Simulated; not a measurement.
# Si_i (8-fold void) (0) in a 72-atom cell of SiO2 (P3_221)

One charge state (0) of a self-interstitial in SiO2 (P3_221), run in a cell of 72 host atoms with 1 Si put in.

Main program and level: unnamed code; plane-wave PAW DFT, PBEsol, HSE06 and PBE0; relaxation and single points of a defect supercell.

Report form: the programs' logs are mostly left out.

### Step 1. Set-up

The cell holds 73 atoms: 25 Si and 48 O. Its edges and angles: a = 9.896 Å, b = 9.896 Å, c = 10.882 Å, α = 90.0°, β = 90.0°, γ = 120.0°. It derives from SiO2 (space group P3_221). Nearest the centre at fractional (1.000, 0.174, 0.417): Si73 at 0.00 Å, O53 at 2.28 Å, O4 at 2.28 Å, O59 at 2.28 Å, O7 at 2.28 Å, O15 at 2.39 Å, O45 at 2.39 Å, Si11 at 2.48 Å.

As a file:

The host's dielectric constants go in as inputs: (2.49, 2.49, 2.52) for the electrons alone, (4.63, 4.63, 4.85) with the ions, from a response run on this crystal (DFPT, PBEsol) at that run's own cell.

The cell's shortest repeat is 9.9 Å.

### Step 2. Geometry, PBEsol

Random displacements of about 0.05 Å break the site symmetry at the start, so that the relaxation can reach a distorted minimum if there is one. Forces are taken at one point at (¼, ¼, ¼).

Contents of q0.relax/input.yaml:

```yaml
crystal:
  lattice:
    - [4.94823701, 0.0, 0.0]
    - [-2.4741185, 4.28529895, 0.0]
    - [0.0, 0.0, 5.44124108]
  atoms:
    - { symbol: Si, position: [0.0, 0.470263, 0.333333] }
    - { symbol: Si, position: [0.529737, 0.529737, 0.0] }
    - { symbol: Si, position: [0.470263, 0.0, 0.666667] }
    - { symbol: O, position: [0.145358, 0.732865, 0.547981] }
    - { symbol: O, position: [0.587508, 0.854642, 0.881314] }
    - { symbol: O, position: [0.267135, 0.412492, 0.214648] }
    - { symbol: O, position: [0.412492, 0.267135, 0.785352] }
    - { symbol: O, position: [0.854642, 0.587508, 0.118686] }
    - { symbol: O, position: [0.732865, 0.145358, 0.452019] }
  supercell: [2, 2, 2]
  defects:
    - { interstitial: { symbol: Si, position: [1.0, 0.173757, 0.416667] } }
basis:
  ecutwfc: 420
  xc_grid: 2
hamiltonian:
  xc: pbesol
  pseudopotentials: { kind: paw, paw: { folder: soft_1 }, xc_functional: pbe }
kpoints:
  mp_grid: { grid: [1, 1, 1], shift: [0.25, 0.25, 0.25] }
scf:
  occupations: { method: fixed }
  max_iter: 100
output:
  forces: true
  charged_corrections:
    epsilon: [2.49, 2.49, 2.52]
    static_epsilon: [4.63, 4.63, 4.85]
    defect_position: [1.0, 0.17373, 0.416667]
relax:
  f_tol: 0.02
  max_steps: 60
  random_displacement: { amplitude: 0.05, seed: 2107 }
checkpoint:
  write: "../q0.relax.run"
  compress: false
  write_wavefunctions: true
  write_every: 100000
```

Started as:

```sh
> dft run input.yaml --threads 8 --pin off --max-ram 18841MiB --backend cpu --events-out ev --progress --plain --runs-dir out
```

Elapsed: 54 s, on 8 threads of Arm Neoverse V2, shared host; peak memory 1.6 GiB.

Relaxation path:

```
step  energy less that of the first step (eV)  largest force component (eV/Å)
   1                                   0.0000                          4.9516
   2                                  -2.7582                          3.4896
   3                                  -5.4562                          1.2534
   4                                  -6.1240                          1.1093
   5                                  -6.2846                          0.4057
   6                                  -6.3495                          0.3568
   7                                  -6.4394                          0.3601
   8                                  -6.4738                          0.2036
   9                                  -6.4836                          0.0907
  10                                  -6.4869                          0.0345
  11                                  -6.4878                          0.0146
```

The atoms that moved most (Å, from the sites as typed, ahead of the random displacement, the mean shift of all atoms taken out):

```
atom      dx      dy      dz  length
 O15   0.150   0.258   0.326   0.442
 O45  -0.298   0.001  -0.323   0.440
  O5   0.313   0.114  -0.147   0.364
 O43  -0.250  -0.214   0.148   0.361
Si73  -0.128   0.227   0.001   0.261
 O44  -0.036   0.236  -0.019   0.240
 O13  -0.186   0.144   0.024   0.236
 O59  -0.067  -0.209  -0.014   0.220
```

The largest force component ends at 0.0146 eV/Å, within the tolerance of 0.02 eV/Å. The energy fell by 6.49 eV, counted from the randomly displaced start.

Neighbours of Si73 at the end:

```
atom  distance (Å)
  O4         1.938
 O53         1.939
Si11         2.399
Si39         2.402
  O7         2.665
 O59         2.670
 O15         2.816
 O45         2.816
```

### Step 3. Geometry, HSE06

A change of functional changes the forces, most of all where a carrier localises, so the structure is relaxed again under HSE06.

The sampling is now the zone centre alone.

Contents of q0.hrelax/input.yaml:

```yaml
crystal:
  checkpoint: "../q0.relax.run"
  host: checkpoint
basis:
  ecutwfc: 420
  xc_grid: 2
hamiltonian:
  xc: hse06
  pseudopotentials: { kind: paw, paw: { folder: soft_1 } }
kpoints:
  mp_grid: { grid: [1, 1, 1] }
scf:
  occupations: { method: fixed }
  max_iter: 100
output:
  forces: true
  charged_corrections:
    epsilon: [2.49, 2.49, 2.52]
    static_epsilon: [4.63, 4.63, 4.85]
    defect_position: [1.0, 0.17373, 0.416667]
relax:
  f_tol: 0.03
  max_steps: 40
  escape_saddle: false
checkpoint:
  read: "../q0.relax.run"
  write: "../q0.hrelax.run"
  compress: false
  write_wavefunctions: true
  write_every: 100000
```

Run time: 5.4 min. Hardware: 8 threads; peak memory 2.2 GiB; 41 min of CPU time.

Step by step:

```
step  energy less that of the first step (eV)  largest force component (eV/Å)
   1                                   0.0000                          0.3493
   2                                  -0.0717                          0.2272
   3                                   0.5149                          2.3061
   4                                  -0.1190                          0.5326
   5                                  -0.0740                          0.9161
   6                                  -0.2020                          0.0948
   7                                  -0.2101                          0.0502
   8                                  -0.2100                          0.0733
   9                                  -0.2117                          0.0261
```

Relaxation steps 3, 5, 8 were tried and not accepted.

The atoms that moved most (Å):

```
atom     dx      dy      dz  length
  O7  0.046  -0.092   0.116   0.155
 O23  0.046  -0.100  -0.103   0.151
 O59  0.055  -0.083  -0.113   0.151
 O61  0.062  -0.087   0.102   0.148
 O25  0.041  -0.099   0.076   0.131
 O41  0.062  -0.085  -0.076   0.130
  O5  0.047  -0.075  -0.064   0.109
 O43  0.036  -0.078   0.061   0.105
```

The largest force component ends at 0.0261 eV/Å, within the tolerance of 0.03 eV/Å. The energy fell by 0.21 eV.

Neighbours of Si73 at the end:

```
atom  distance (Å)
 O53         1.920
  O4         1.920
Si11         2.414
Si39         2.414
 O59         2.719
  O7         2.719
 O15         2.796
 O45         2.797
```

### Step 4. Levels and charges at this geometry

This run also reports how far each state near the gap is spread.

Contents of q0.hyb/input.yaml:

```yaml
crystal:
  checkpoint: "../q0.hrelax.run"
  host: checkpoint
basis:
  ecutwfc: 420
  xc_grid: 2
hamiltonian:
  xc: hse06
  pseudopotentials: { kind: paw, paw: { folder: soft_1 } }
kpoints:
  mp_grid: { grid: [1, 1, 1] }
scf:
  occupations: { method: fermi_dirac, width: 0.01 }
  max_iter: 100
output:
  forces: true
  charged_corrections:
    epsilon: [2.49, 2.49, 2.52]
    static_epsilon: [4.63, 4.63, 4.85]
    defect_position: [1.0, 0.17373, 0.416667]
  eigenvalues: true
  eigenstates: { localisation: true }
  populations: true
checkpoint:
  read: "../q0.hrelax.run"
  write: "../q0.hyb.run"
  compress: false
  write_wavefunctions: false
  write_every: 100000
```

Wall time 35 s (8 threads); peak memory 2.3 GiB.

From eigenstates.tsv, first k-point; energies on the run's zero. The participation number counts the atoms that a state is spread over, of 73; bands count from 0.

```
spin  band  energy (eV)  occupation  participation  largest share on  share
both   188        1.242        2.00           11.8               O58   0.18
both   189        1.321        2.00           21.7               O17   0.12
both   190        1.460        2.00            9.9               O17   0.20
both   191        1.544        2.00            9.1               O58   0.21
both   192        2.666        2.00            6.5              Si73   0.33
both   193        4.829        2.00            5.6              Si73   0.38
both   194        8.759        0.00            9.1              Si73   0.30
both   195        9.288        0.00           32.4              Si73   0.14
both   196        9.567        0.00            7.1              Si73   0.34
both   197       11.018        0.00           44.2              Si73   0.06
both   198       11.105        0.00           49.3              Si73   0.04
```

Under HSE06 at the zone centre alone, the highest filled state is spread over 6 of 73 atoms, and the lowest empty one, 3.93 eV above it, is spread over 9 of 73 atoms.

Valence electrons by atom (Löwdin), nearest atoms first, with the excess over far atoms of the same element, which can also hold differences between inequivalent host sites (the log counts sites from 0):

```
atom  distance from the centre (Å)  electrons  excess
Si73                          0.25      3.532   1.327
 O53                          2.07      6.718  -0.070
  O4                          2.07      6.718  -0.070
Si39                          2.36      2.441   0.236
Si11                          2.37      2.441   0.236
 O59                          2.54      6.799   0.011
  O7                          2.55      6.799   0.011
 O45                          2.77      6.777  -0.011
```

### Step 5. Single point

The energy is taken again at one point at (¼, ¼, ¼), on the same structure.

The sampling is now one point at (¼, ¼, ¼).

q0.hybq/input.yaml, as its differences from q0.hyb/input.yaml of step 4:

```diff
@@ -10,3 +10,3 @@
 kpoints:
-  mp_grid: { grid: [1, 1, 1] }
+  mp_grid: { grid: [1, 1, 1], shift: [0.25, 0.25, 0.25] }
 scf:
@@ -21,7 +21,5 @@
   eigenvalues: true
-  eigenstates: { localisation: true }
-  populations: true
 checkpoint:
   read: "../q0.hrelax.run"
-  write: "../q0.hyb.run"
+  write: "../q0.hybq.run"
   compress: false
```

Wall time 2.2 min (8 threads); peak memory 2.8 GiB.

Under HSE06 at one point at (¼, ¼, ¼) the largest force component on this structure is 0.04 eV/Å. Filled and empty levels lie 4.00 eV apart.

### Step 6. Single point on the relaxed structure, PBE0

PBE0 on the same structure is run to see how far the result rests on the functional; the sampling changes too, to the zone centre alone, so differences hold both changes.

The sampling is now the zone centre alone.

q0.hyb2/input.yaml, as its differences from q0.hybq/input.yaml of step 5:

```diff
@@ -7,6 +7,6 @@
 hamiltonian:
-  xc: hse06
+  xc: pbe0
   pseudopotentials: { kind: paw, paw: { folder: soft_1 } }
 kpoints:
-  mp_grid: { grid: [1, 1, 1], shift: [0.25, 0.25, 0.25] }
+  mp_grid: { grid: [1, 1, 1] }
 scf:
@@ -23,3 +23,3 @@
   read: "../q0.hrelax.run"
-  write: "../q0.hybq.run"
+  write: "../q0.hyb2.run"
   compress: false
```

Elapsed: 42 s, on 8 threads; peak memory 2.3 GiB; 5.2 min of CPU time.

Under PBE0 at the zone centre alone the largest force component on this structure is 0.03 eV/Å. Filled and empty levels lie 4.69 eV apart, against 3.93 eV under HSE06 at the same k-points.

### Step 7. Summary of results

| Property | Result |
| --- | --- |
| charge | 0 |
| total moment | none, the run has no spin polarisation |
| energy gained in the first finished relaxation of this state as set up | 6.49 eV, from the start as set up |
| largest displacement from the places given at the start (HSE06) | 0.43 Å, counted against the far atoms |
| neighbours of Si73 (HSE06) | O 1.92, O 1.92, Si 2.41, Si 2.41, O 2.72, O 2.72 Å |
| highest filled state at the first k-point | spread over 6 of 73 atoms |
| lowest empty state at the first k-point | 3.93 eV above it, spread over 9 of 73 atoms |

What this shows: At charge 0 the cell relaxes by 6.49 eV from its start (a figure that depends in part on that start) in its first finished relaxation; after the last one (HSE06) atoms stand up to 0.43 Å from the places given at the start; at the first k-point the highest filled state is spread over 6 of 73 atoms and the lowest empty one lies 3.93 eV above it. The energy fell by 6.488 eV from the randomly displaced start; against the sites as typed, O15 ends farthest off, by 0.44 Å, once the mean shift is taken out. Under HSE06, from the first step to the last the energy fell by 0.212 eV, and the largest move was 0.15 Å (O7). Keep in mind: sampling at the zone centre alone can move energies of charged and open-shell states by tenths of an eV or more in cells of this size; the structures are those of HSE06.

[Logs are printed without paths, hosts, clocks, repeated set-up lines and the standing remarks that a program may print on its own settings, such as how far it seeks lower states.]

[Hosts, paths, dates, database ids (printed as entryN), source tags and the programs' standing remarks are cut or masked in the printed files.]

[A defect's name tells the site on which it was built; relaxed atoms can leave that site.]

[For some hosts the program warned that the k-mesh of the response run may be too coarse for force constants and the static dielectric constant; such warnings are not shown here.]
